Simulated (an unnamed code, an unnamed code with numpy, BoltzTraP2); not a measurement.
# Carriers in TiO2 (Anatase), part 2 of 2

Wanted: the gap, valleys, effective masses and constant-relaxation-time transport of TiO2 (Anatase).

unnamed code; DFT PBEsol, scalar-relativistic, plane waves, PAW.

So far, gap on the ground-state mesh (eV): step 2 (a first look on a coarse mesh) 2.12; step 3 (relaxing the atoms, k-mesh 10×10×10, smearing width 0.02 eV) 2.09.

**6. Effective masses**

Central differences along 13 directions give the curvature at each extremum. Two step lengths are used, which the caption names.

Input file input.yaml:

```yaml
crystal:
  lattice:
    - [-1.8921, 1.8921, 4.7573]
    - [1.8921, -1.8921, 4.7573]
    - [1.8921, 1.8921, -4.7573]
  atoms:
    - { symbol: Ti, position: [0.0, 0.0, 0.0] }
    - { symbol: Ti, position: [0.75, 0.25, 0.5] }
    - { symbol: O, position: [0.2080370225, 0.2080370225, 0.0] }
    - { symbol: O, position: [0.9580370225, 0.4580370225, 0.5] }
    - { symbol: O, position: [0.5419629775, 0.0419629775, 0.5] }
    - { symbol: O, position: [0.7919629775, 0.7919629775, 0.0] }
kpoints:
  mp_grid: { grid: [10, 10, 10] }
hamiltonian:
  xc: pbesol
scf:
  occupations: { method: gaussian, width: 0.01 }
  n_extra_bands: 12
output:
  eigenvalues: true
  eigenstates:
    kpoints:
      - [0.0, 0.0, 0.0]
      - [-0.002409097, 0.002409097, 0.002409097]
      - [0.002409097, -0.002409097, 0.002409097]
      - [0.006057182, 0.006057182, -0.006057182]
      - [0.0, 0.0, 0.003406977]
      - [-0.003406977, 0.003406977, 0.0]
      - [0.002579586, 0.005986563, -0.002579586]
      - [-0.005986563, -0.002579586, 0.005986563]
      [... 151 more points cut here ...]
checkpoint:
  read: start.run
  write: ck
  compress: false
  write_wavefunctions: false
  write_every: 100000
```

On the command line:

```bash
> dft run input.yaml --threads 4 --pin off --max-ram 16384MiB --backend cpu --events-out ev --progress --plain --runs-dir out
```

Numbers of over 12 decimals in the logs are rounded to 6 here.

The log of the run:

```text
[...]
Crystal: 6 atoms, lattice volume = 68.125 Å³
Basis set: ecut = 420 eV, 1315 PW (Γ), FFT grids on a1+a3, a2+a3, a3
Bands: 36, of which v1, the nominal top of the filled ones, is band 24 counted from 1 (23 counted from 0)
Symmetry: 16 space group operations
[...]
k-points: 102 of 1000
[...]
SCF iter   2: F=-7199.731464 eV  HF=-7199.731464 eV  |F-HF|=1.98e-9  |Δ(HF+E_count)|=   3.51e-7  Δρ=2.29e-6  dr2=2.80e-9  ethr=4.15e-12  ⟨swp⟩=4.6  Hψ=9807  notcnv=0
SCF 1 converged in 2 iterations: F = -7199.731464 eV  dr2 = 2.80e-9
[...]
SCF converged after 2 iterations
Free energy (F): -7199.731464 eV
[...]
Internal energy: -7199.731464 eV  (E = F + TS)
E sigma→0 (E₀):  -7199.731464 eV
Fermi energy:    8.243745 eV
[...]
--- Band table (eV; the first three rows and the last of 102) ---
  k-point 0: bands = [... 20 lower, 6.4522, 6.4522, 6.7334, 6.7334, 9.2892, 10.0543, 11.2068, 11.2068, ... 8 higher]
  k-point 1: bands = [... 20 lower, 6.2367, 6.2429, 6.4709, 6.8621, 9.7277, 10.1162, 10.7919, 11.0387, ... 8 higher]
  k-point 2: bands = [... 20 lower, 5.6208, 6.0646, 6.6071, 6.9542, 10.1620, 10.3693, 10.5200, 10.8463, ... 8 higher]
  k-point 101: bands = [... 20 lower, 5.9432, 5.9432, 7.0905, 7.0905, 9.6578, 9.6578, 10.9889, 10.9889, ... 8 higher]
```

Wall time 5.6 s (4 threads of Arm Neoverse V2, shared host); peak memory 0.47 GiB; 22 s of CPU time.

This step gave:

```
gap                             : 2.074 eV
least direct gap at the extrema : 2.556 eV
```

Principal masses from central differences at 0.008 and 0.03 1/Å; none where several bands meet, where no mass tensor could be fitted or where the gap at the point is too small for a parabola. Band extrema:

```tsv
band	point	k1	k2	k3	valleys in the zone	degeneracy	E - E_VBM (eV)	direct gap there (eV)	m1 (m_e)	m2 (m_e)	m3 (m_e)	DOS mass of one valley (m_e)	conductivity mass (m_e)	non-parabolicity (1/eV)
conduction	Γ	0	0	0	1	1	2.074	2.556	0.392	0.392	3.81	0.836	0.559	-
valence	Γ-X 0.88	0	0	0.4378	4	1	0	3.235	0.903	1.68	2.2	1.49	1.39	-
valence	M	-0.5	-0.5	-0.5	1	2	-0.1247	2.567	-	-	-	-	-	-
```

Cartesian directions of the cell. Directional masses, by row:

```tsv
band	point	branch from the edge	offset from the edge (eV)	m along 100 (m_e)	m along 010 (m_e)	m along 001 (m_e)	m along 110 (m_e)	m along 101 (m_e)	m along 011 (m_e)	m along 111 (m_e)
conduction	Γ	1	0	0.392	0.392	3.78	0.392	0.711	0.711	0.559
valence	Γ-X 0.88	1	0	1.91	1.91	0.904	1.68	1.22	1.22	1.3
valence	M	1	0	0.639	0.639	3.66	0.593	1.09	1.09	0.818
valence	M	2	0	0.551	0.551	3.66	0.593	0.961	0.961	0.805
```

The band alignment (eV, zero at the valence-band maximum):

```tsv
	energy (eV)
conduction Γ	2.07
valence Γ-X 0.88	0.00
valence M	-0.12
valence M	-0.12
```

The refined gap is 2.074 eV, 17 meV under the value on the ground-state mesh, which misses an extremum.

**7. Boltzmann transport at constant relaxation time**

The bands are interpolated by star functions and summed on a fine mesh. With rigid bands and one relaxation time τ, the Seebeck coefficient is free of τ and the conductivities scale with it.

This step: DFT PBEsol, scalar-relativistic, plane waves, PAW (unnamed code with numpy post-processing).

Numbers from this step:

```
hole density-of-states mass at 300 K     : 4.04 m_e, all valleys
electron density-of-states mass at 300 K : 0.857 m_e, all valleys; rough where light
gap used                                 : 2.074 eV
```

Rigid bands, constant relaxation time; rows that the mesh does not resolve are left out; y agrees with x. Transport, by row, the first 40 of 48 rows:

```tsv
T (K)	doping (cm^-3, + holes)	mu - E_VBM (eV)	S x (uV/K)	S z (uV/K)	sigma/tau x (1/(Ω m s))	sigma/tau z (1/(Ω m s))	kappa_e/tau x (W/(m K s))	kappa_e/tau z (W/(m K s))	S² sigma/tau x (W/(m K² s))	S² sigma/tau z (W/(m K² s))	R_H, B along z (cm³/C)	Lorenz number (1e-8 V²/K²)	conductivity mass (m_e)	minority/majority carriers	mean S with tau ~ 1/DOS (uV/K)
300	-1.00e21	2.424	-29.3	-8.8	4.72e19	4.27e18	3.39e14	2.76e13	4.06e10	3.31e8	-0.00626	2.38	0.857	3.80e-42	-1.8
300	-3.00e20	2.247	-59.2	-58.4	1.74e19	1.79e18	1.20e14	1.21e13	6.10e10	6.10e9	-0.0209	2.29	0.691	1.20e-38	-30.2
300	-1.00e20	2.156	-109.6	-109.8	6.37e18	6.53e17	4.02e13	4.11e12	7.64e10	7.87e9	-0.0626	2.1	0.632	1.20e-36	-72.1
300	-3.00e19	2.098	-190.2	-190.6	1.99e18	2.04e17	1.16e13	1.19e12	7.20e10	7.40e9	-0.209	1.94	0.606	3.90e-35	-145.4
300	-1.00e19	2.061	-277	-277.3	6.73e17	6.88e16	3.78e12	3.88e11	5.16e10	5.29e9	-0.626	1.87	0.598	4.90e-34	-228.5
300	-3.00e18	2.026	-377.8	-378	2.03e17	2.07e16	1.12e12	1.15e11	2.90e10	2.96e9	-2.09	1.85	0.595	6.20e-33	-327.8
300	-1.00e18	1.997	-471.6	-471.8	6.77e16	6.92e15	3.73e11	3.83e10	1.51e10	1.54e9	-6.26	1.84	0.594	5.70e-32	-421.1
300	-1.00e17	1.937	-669.6	-669.8	6.78e15	6.93e14	3.73e10	3.82e9	3.04e9	3.11e8	-62.6	1.83	0.593	5.80e-30	-618.9
300	1.00e17	0.197	869.5	862.1	1.39e15	2.53e15	8.86e9	1.26e10	1.05e9	1.88e9	59.2	1.9	1.59	5.80e-30	805.4
300	1.00e18	0.1374	671.1	663.7	1.39e16	2.53e16	8.86e10	1.26e11	6.27e9	1.11e10	5.92	1.9	1.59	5.80e-32	607
300	3.00e18	0.1089	576.6	569.1	4.17e16	7.59e16	2.66e11	3.79e11	1.39e10	2.46e10	1.97	1.9	1.59	6.50e-33	512.5
300	1.00e19	0.0775	473.3	465.7	1.39e17	2.53e17	8.88e11	1.26e12	3.11e10	5.48e10	0.592	1.91	1.59	5.70e-34	409.1
300	3.00e19	0.0482	380	371.9	4.15e17	7.55e17	2.67e12	3.78e12	5.99e10	1.04e11	0.198	1.92	1.6	6.20e-35	315.7
300	1.00e20	0.0142	280.9	271.3	1.36e18	2.48e18	8.99e12	1.26e13	1.08e11	1.83e11	0.0597	1.96	1.62	5.00e-36	216.3
300	3.00e20	-0.0221	199.2	184.8	3.95e18	7.18e18	2.74e13	3.73e13	1.57e11	2.45e11	0.0202	2.04	1.68	4.10e-37	134.1
300	1.00e21	-0.0771	131.4	101.8	1.26e19	2.13e19	9.28e13	1.15e14	2.17e11	2.20e11	0.00624	2.16	1.82	1.50e-38	66
600	-1.00e21	2.412	-58.6	-30.2	4.56e19	3.87e18	6.17e14	4.56e13	1.57e11	3.54e9	-0.00631	2.24	0.89	3.70e-21	-11.3
600	-3.00e20	2.231	-111.3	-103.6	1.67e19	1.67e18	2.08e14	1.83e13	2.06e11	1.80e10	-0.0211	2.06	0.725	4.10e-19	-63.6
600	-1.00e20	2.128	-182.8	-179.2	5.98e18	6.09e17	6.93e13	6.45e12	2.00e11	1.95e10	-0.0631	1.92	0.672	9.00e-18	-131.3
600	-3.00e19	2.047	-276.7	-274.1	1.85e18	1.88e17	2.05e13	1.94e12	1.42e11	1.42e10	-0.21	1.85	0.653	1.40e-16	-222.6
600	-1.00e19	1.984	-368.3	-366	6.22e17	6.34e16	6.81e12	6.48e11	8.44e10	8.50e9	-0.63	1.82	0.647	1.40e-15	-313.2
600	-3.00e18	1.92	-470.9	-468.8	1.87e17	1.91e16	2.04e12	1.94e11	4.15e10	4.20e9	-2.1	1.81	0.645	1.70e-14	-415.5
600	-1.00e18	1.863	-565.3	-563.1	6.25e16	6.37e15	6.79e11	6.47e10	2.00e10	2.02e9	-6.3	1.81	0.644	1.50e-13	-509.7
600	-1.00e17	1.743	-763.6	-761.4	6.25e15	6.37e14	6.79e10	6.47e9	3.64e9	3.69e8	-63	1.81	0.644	1.50e-11	-707.9
600	1.00e17	0.4556	999.9	944.6	1.31e15	1.88e15	1.82e10	1.39e10	1.31e9	1.67e9	61.6	1.87	1.88	1.50e-11	902.7
600	1.00e18	0.3365	801.5	746.2	1.31e16	1.88e16	1.82e11	1.39e11	8.41e9	1.04e10	6.16	1.87	1.88	1.50e-13	704.3
600	3.00e18	0.2797	706.9	651.5	3.93e16	5.62e16	5.46e11	4.17e11	1.96e10	2.39e10	2.05	1.87	1.88	1.70e-14	609.6
600	1.00e19	0.2173	603.3	547.8	1.31e17	1.87e17	1.82e12	1.39e12	4.76e10	5.62e10	0.616	1.87	1.88	1.50e-15	506.1
600	3.00e19	0.16	509.1	453.4	3.92e17	5.60e17	5.45e12	4.16e12	1.02e11	1.15e11	0.206	1.87	1.89	1.70e-16	411.9
600	1.00e20	0.0962	407.1	350.4	1.31e18	1.85e18	1.81e13	1.38e13	2.16e11	2.27e11	0.0617	1.87	1.9	1.50e-17	309.8
600	3.00e20	0.0349	317.1	257.9	3.90e18	5.37e18	5.40e13	4.07e13	3.92e11	3.57e11	0.0206	1.88	1.93	1.50e-18	219.8
600	1.00e21	-0.0419	226.7	160.5	1.30e19	1.61e19	1.76e14	1.28e14	6.66e11	4.14e11	0.00623	1.91	2.01	1.00e-19	130.7
900	-1.00e21	2.39	-86.7	-56.2	4.29e19	3.48e18	8.05e14	5.92e13	3.23e11	1.10e10	-0.00646	2.08	0.947	5.80e-14	-25
900	-3.00e20	2.202	-153.8	-136.5	1.55e19	1.48e18	2.70e14	2.08e13	3.67e11	2.77e10	-0.0214	1.91	0.779	2.20e-12	-94.1
900	-1.00e20	2.081	-233.9	-221.5	5.52e18	5.43e17	9.14e13	7.31e12	3.02e11	2.66e10	-0.0641	1.82	0.73	3.10e-11	-173.5
900	-3.00e19	1.974	-331.9	-321.1	1.70e18	1.68e17	2.75e13	2.23e12	1.87e11	1.73e10	-0.213	1.78	0.712	4.20e-10	-270.7
900	-1.00e19	1.885	-424.8	-414.5	5.70e17	5.66e16	9.16e12	7.47e11	1.03e11	9.72e9	-0.64	1.77	0.706	4.00e-9	-363.4
900	-3.00e18	1.79	-527.9	-517.7	1.72e17	1.70e16	2.75e12	2.24e11	4.78e10	4.56e9	-2.13	1.76	0.704	4.50e-8	-466.4
900	-1.00e18	1.704	-622.4	-612.3	5.72e16	5.68e15	9.16e11	7.49e10	2.22e10	2.13e9	-6.4	1.76	0.704	4.10e-7	-560.9
900	-1.00e17	1.525	-820.8	-810.4	5.72e15	5.68e14	9.19e10	7.84e9	3.85e9	3.73e8	-64	1.77	0.704	4.10e-5	-759.2
```

Mean of the diagonal. The Seebeck coefficient by p-type doping:

```tsv
p-type doping (cm^-3)	300 K (μV/K)	600 K (μV/K)	900 K (μV/K)
1.0e17	867	981	1040
1.0e18	669	783	842
3.0e18	574	688	748
1.0e19	471	585	644
3.0e19	377	491	550
1.0e20	278	388	446
3.0e20	194	297	353
1.0e21	122	205	254
```

The density of states has structure finer than the step of the table below, so its rows give means over 0.2 eV, whole bins alone (the curve runs from -1.5 to 3.56 eV). Peaks (eV: height): -0.70: 9.30, 3.22: 12.7.

Table of density of states by energy, zero at the valence-band maximum; means over each step:

```tsv
energy (eV)	density of states (states/eV/cell)
-1.4	4.32
-1.2	4.21
-1.0	5.50
-0.8	6.66
-0.6	7.02
-0.4	4.90
-0.2	3.19
0.0	0.430
0.2	0
0.4	0
0.6	0
0.8	0
1.0	0
1.2	0
1.4	0
1.6	0
1.8	0
2.0	0.00540
2.2	0.147
2.4	0.340
2.6	0.667
2.8	1.57
3.0	4.73
3.2	8.69
3.4	6.00
```

Settings: bands on 16×16×16 points, 2109 star functions (5 a point), sums on 99×99×132; no shift of the gap.

The thermal density-of-states mass of electrons, 0.86 mₑ, agrees with 0.84 mₑ from the curvature and the valley count.

**8. The same bands in BoltzTraP2**

A public code on the same bands checks the own sums.

This step: DFT PBEsol, scalar-relativistic, plane waves, PAW; rigid bands, constant relaxation time (BoltzTraP2 26.3.1).

On the command line:

```bash
> btp2 -vv -n 4 interpolate -m 8 -e -0.11 -E 0.11 boltztrap.boltztrap
> btp2 -vv -n 4 integrate interpolation.bt2 250:800:250
```

The log of the run:

```text
[... loader messages cut ...]
INFO    │ successfully loaded a VASP calculation
INFO    │ Fermi energy: 0.303262
INFO    │ Number of independent second-order linear response tensors: 2
INFO    │ Nvalence (before BANDANA) = 48.0
INFO    │ BANDANA output
INFO    │ 18 0.144259 0.215777 True
INFO    │ 19 0.154095 0.236858 True
INFO    │ 20 0.174370 0.237116 True
INFO    │ 21 0.188186 0.239571 True
INFO    │ 22 0.230310 0.263336 True
INFO    │ 23 0.232832 0.265152 True
INFO    │ 24 0.341370 0.396640 True
INFO    │ 25 0.354916 0.396640 True
INFO    │ 26 0.382796 0.411841 True
INFO    │ 27 0.395358 0.411841 True
INFO    │ 28 0.399737 0.445790 True
INFO    │ 29 0.404572 0.445790 True
INFO    │ Nvalence (after BANDANA chops off low and high lying bands) = 12.0
INFO    │ there are 349 irreducible k points in the input
INFO    │ 2792 irreducible k points have been requested
INFO    │ 16 unique rotations
INFO    │ 44672 total k points in the sphere
INFO    │ 3127 irreducible k points have been generated
INFO    │ the interpolation took 0.648 s
INFO    │ about to save the results to <dir>
INFO    │ saving the results took 0.161 s
INFO    │ successfully loaded a BT2 calculation
INFO    │ Fermi energy: 0.303262
INFO    │ sucessfully loaded interpolation.bt2
INFO    │ rebuilding the bands took 1.1 s
INFO    │ computing the DOS took 1.03 s
INFO    │ smoothing the DOS took 0.000549 s
INFO    │ Temperatures: [250. 500. 750.]
INFO    │ Fermi level from DFT: 0.303262
INFO    │ Refined Fermi level: 0.303215
INFO    │ Intrinsic chemical potential for each T: [0.30321491 0.30321491 0.30321491]
INFO    │ Chemical potentials: [0.16448387 0.16487968 0.16527549 0.1656713  0.16606711 0.16646292
INFO    │  ...
INFO    │ computing the FD moments took 0.178 s
INFO    │ trace output file: interpolation.trace
INFO    │ conductivity/seebeck output file: interpolation.condtens
INFO    │ Hall coefficient output file: interpolation.halltens
INFO    │ JSON output file: interpolation.btj
```

Wall time 6.3 s (4 threads); peak memory 0.82 GiB; 8.7 s of CPU time.

Resolved: 1.6 or more steps of the interpolation mesh to the thermal or Fermi wavevector, and some 400 points in the thermal shell; interpolated between the rows of .condtens and .halltens to the stated doping; y agrees with x. Transport, by row:

```tsv
T (K)	doping (cm^-3, + holes)	mu - E_VBM (eV)	S x (uV/K)	S z (uV/K)	sigma/tau x (1/(Ω m s))	sigma/tau z (1/(Ω m s))	kappa_e/tau x (W/(m K s))	kappa_e/tau z (W/(m K s))	R_H xyz, B along z (cm³/C)	resolved by the mesh
250	-1.00e21	2.426	-24.7	-6.3	4.73e19	4.34e18	2.85e14	2.37e13	-0.00626	yes
250	-3.00e20	2.249	-49.1	-49.3	1.75e19	1.81e18	1.02e14	1.04e13	-0.0209	yes
250	-1.00e20	2.159	-94.3	-93.7	6.39e18	6.53e17	3.47e13	3.57e12	-0.0628	yes
250	-3.00e19	2.103	-168.1	-169.7	2.02e18	2.06e17	1.00e13	1.01e12	-0.208	no
250	-1.00e19	2.07	-252.3	-254.4	6.90e17	6.97e16	3.24e12	3.28e11	-0.617	yes
250	-1.00e18	2.016	-445.8	-447.2	6.98e16	7.04e15	3.18e11	3.25e10	-6.14	yes
250	1.00e18	0.1083	640.2	639.3	1.44e16	2.63e16	7.15e10	1.16e11	5.85	yes
250	1.00e19	0.0583	442.6	441.6	1.43e17	2.62e17	7.20e11	1.16e12	0.586	yes
250	3.00e19	0.0336	349.6	348.3	4.27e17	7.84e17	2.17e12	3.48e12	0.196	yes
250	1.00e20	0.0042	251.5	249.3	1.40e18	2.57e18	7.34e12	1.16e13	0.059	yes
250	3.00e20	-0.0284	172.5	166	4.00e18	7.42e18	2.25e13	3.43e13	0.02	yes
250	1.00e21	-0.0805	110.9	88.4	1.25e19	2.20e19	7.64e13	1.06e14	0.00621	yes
500	-1.00e21	2.417	-48.9	-22.7	4.62e19	3.99e18	5.34e14	4.04e13	-0.00629	yes
500	-3.00e20	2.238	-95	-90.6	1.70e19	1.72e18	1.81e14	1.69e13	-0.021	yes
500	-1.00e20	2.139	-161.5	-160.3	6.11e18	6.24e17	6.04e13	5.89e12	-0.0629	yes
500	-3.00e19	2.066	-252.4	-252.1	1.90e18	1.94e17	1.78e13	1.76e12	-0.209	yes
500	-1.00e19	2.013	-343	-342.9	6.40e17	6.52e16	5.90e12	5.82e11	-0.627	yes
500	-1.00e18	1.911	-539.5	-539.5	6.44e16	6.56e15	5.87e11	5.80e10	-6.26	yes
500	1.00e18	0.2665	766.6	725.3	1.32e16	2.09e16	1.55e11	1.39e11	6.15	yes
500	1.00e19	0.167	568.7	527.1	1.32e17	2.08e17	1.56e12	1.39e12	0.615	yes
500	3.00e19	0.1191	474.8	432.7	3.94e17	6.23e17	4.68e12	4.18e12	0.205	yes
500	1.00e20	0.0653	373.5	330.1	1.31e18	2.05e18	1.56e13	1.38e13	0.0617	yes
500	3.00e20	0.0127	285.4	238.5	3.90e18	5.96e18	4.67e13	4.06e13	0.0207	yes
500	1.00e21	-0.056	200.3	143.4	1.29e19	1.78e19	1.54e14	1.26e14	0.00629	yes
750	-1.00e21	2.403	-72.8	-42.8	4.44e19	3.67e18	7.22e14	5.25e13	-0.00637	yes
750	-3.00e20	2.219	-133.6	-120.9	1.61e19	1.58e18	2.42e14	1.96e13	-0.0212	yes
750	-1.00e20	2.107	-210.1	-202.4	5.76e18	5.77e17	8.14e13	6.97e12	-0.0635	yes
750	-3.00e19	2.013	-306.3	-300.2	1.78e18	1.79e17	2.44e13	2.12e12	-0.211	yes
750	-1.00e19	1.937	-398.7	-393	5.97e17	6.01e16	8.11e12	7.10e11	-0.634	yes
750	-1.00e18	1.786	-596	-590.6	5.99e16	6.04e15	8.09e11	7.10e10	-6.34	yes
750	1.00e18	0.4472	839.8	771.9	1.30e16	1.59e16	2.04e11	1.38e11	6.1	yes
750	1.00e19	0.2982	641.6	573.6	1.30e17	1.59e17	2.05e12	1.38e12	0.61	yes
750	3.00e19	0.2268	547.3	479.1	3.91e17	4.75e17	6.16e12	4.13e12	0.203	yes
750	1.00e20	0.1477	444.5	375.9	1.30e18	1.57e18	2.05e13	1.37e13	0.061	yes
750	3.00e20	0.0731	352.6	282.6	3.91e18	4.57e18	6.09e13	4.07e13	0.0203	yes
750	1.00e21	-0.0167	256.9	183.5	1.30e19	1.39e19	1.98e14	1.30e14	0.00609	yes
```

**9. Transport again, with the gap or the interpolation changed, star functions 2109, stars per point 5**

A gap that is too small overstates the minority carriers when hot, so the conduction bands are shifted up rigidly.

This step: DFT PBEsol, scalar-relativistic, plane waves, PAW (unnamed code with numpy post-processing).

This step gave:

```
gap used : 3.2 eV
```

Mean of the diagonal. Seebeck coefficient against n-type doping:

```tsv
n-type doping (cm^-3)	300 K (μV/K)	600 K (μV/K)	900 K (μV/K)
1.0e17	-670	-763	-817
1.0e18	-472	-565	-619
3.0e18	-378	-470	-524
1.0e19	-277	-368	-421
3.0e19	-190	-276	-328
1.0e20	-110	-182	-230
3.0e20	-58.9	-109	-148
1.0e21	-22.5	-49.2	-76.5
```

Mean of the diagonal. The Seebeck coefficient by p-type doping:

```tsv
p-type doping (cm^-3)	300 K (μV/K)	600 K (μV/K)	900 K (μV/K)
1.0e17	867	981	1041
1.0e18	669	783	842
3.0e18	574	688	748
1.0e19	471	585	644
3.0e19	377	491	550
1.0e20	278	388	446
3.0e20	194	297	353
1.0e21	122	205	254
```

Settings: bands on 16×16×16 points, 2109 star functions (5 a point), sums on 99×99×132; conduction bands shifted by 1.13 eV, to a gap of 3.20 eV (a typed value near the measured gaps).

For p-type 1e18 cm⁻³ at 900 K the Seebeck coefficient goes from 842 to 842 µV/K.

**10. Transport again, with the gap or the interpolation changed, star functions 4890, stars per point 12**

Another number of star functions tests whether the interpolation has settled.

This step gave:

```yaml
gap_used: 2.074 eV
```

Settings: bands on 16×16×16 points, 4890 star functions (12 a point), sums on 108×108×144; no shift of the gap.

For p-type 1e18 cm⁻³ at 900 K the Seebeck coefficient goes from 842 to 842 µV/K.

**11. What came out**

```json
{"gap": "2.074 eV, indirect", "valence-band maximum": "Γ–X at 0.88", "conduction-band minimum": "Γ", "electron masses (mₑ)": "0.392, 0.392, 3.81", "hole masses (mₑ)": "0.903, 1.68, 2.2", "hole valleys": "4", "Seebeck coefficient at 300 K, n-type 1e19 cm⁻³ (x, y, z)": "-277, -277, -277 µV/K", "Seebeck coefficient at 300 K, p-type 1e19 cm⁻³ (x, y, z)": "473, 473, 466 µV/K"}
```

TiO2 (Anatase) has an indirect gap of 2.07 eV at this level, from Γ–X at 0.88 to Γ, with conductivity masses of 0.56 mₑ (from the curvature) for electrons and 1.4 mₑ for holes. The conduction valley is strongly anisotropic: its heaviest mass is 9.7 times its lightest. At 1e20 cm⁻³ and 300 K the power factor over τ is larger for holes, by a factor of 2.5; equal relaxation times are assumed, which favours heavy bands. Between 1e17 and 1e18 cm⁻³ the Seebeck coefficient of holes falls by 198 µV/K, the (k/e) ln 10 = 198 µV/K a decade of a non-degenerate gas. Semilocal functionals usually give gaps that are too small, and light masses that are too light along with them. The cell is held at the given size, where this functional leaves a pressure of -1.0 GPa; gaps, masses and elastic constants belong to that cell. Heavy hole masses rest on level differences of a few meV, which the changing plane-wave count disturbs at this cutoff; they can be off by a quarter.

Computed beside measured:

```
                 quantity  measured           PBEsol
band gap (least gap) (eV)     3.293  2.07 (-1.22 eV)
```

Measured values from pmc:11477903 (2024).

How well it matches: The band gap is off by -1.22 eV: a clear miss. Local and semilocal functionals usually give gaps below the measured ones. An optical gap can lie under the band gap by the exciton's binding. Zero-point and thermal motion shift the measured gap.

[Launcher and loader lines and one remark on files are left out of these logs.]

[Logs are printed without paths, hosts, clocks, repeated set-up lines and the standing remarks that a program may print on its own settings, such as how far it seeks lower states.]

[Hosts, paths, dates, database ids (printed as entryN), source tags and the programs' standing remarks are cut or masked in the printed files.]
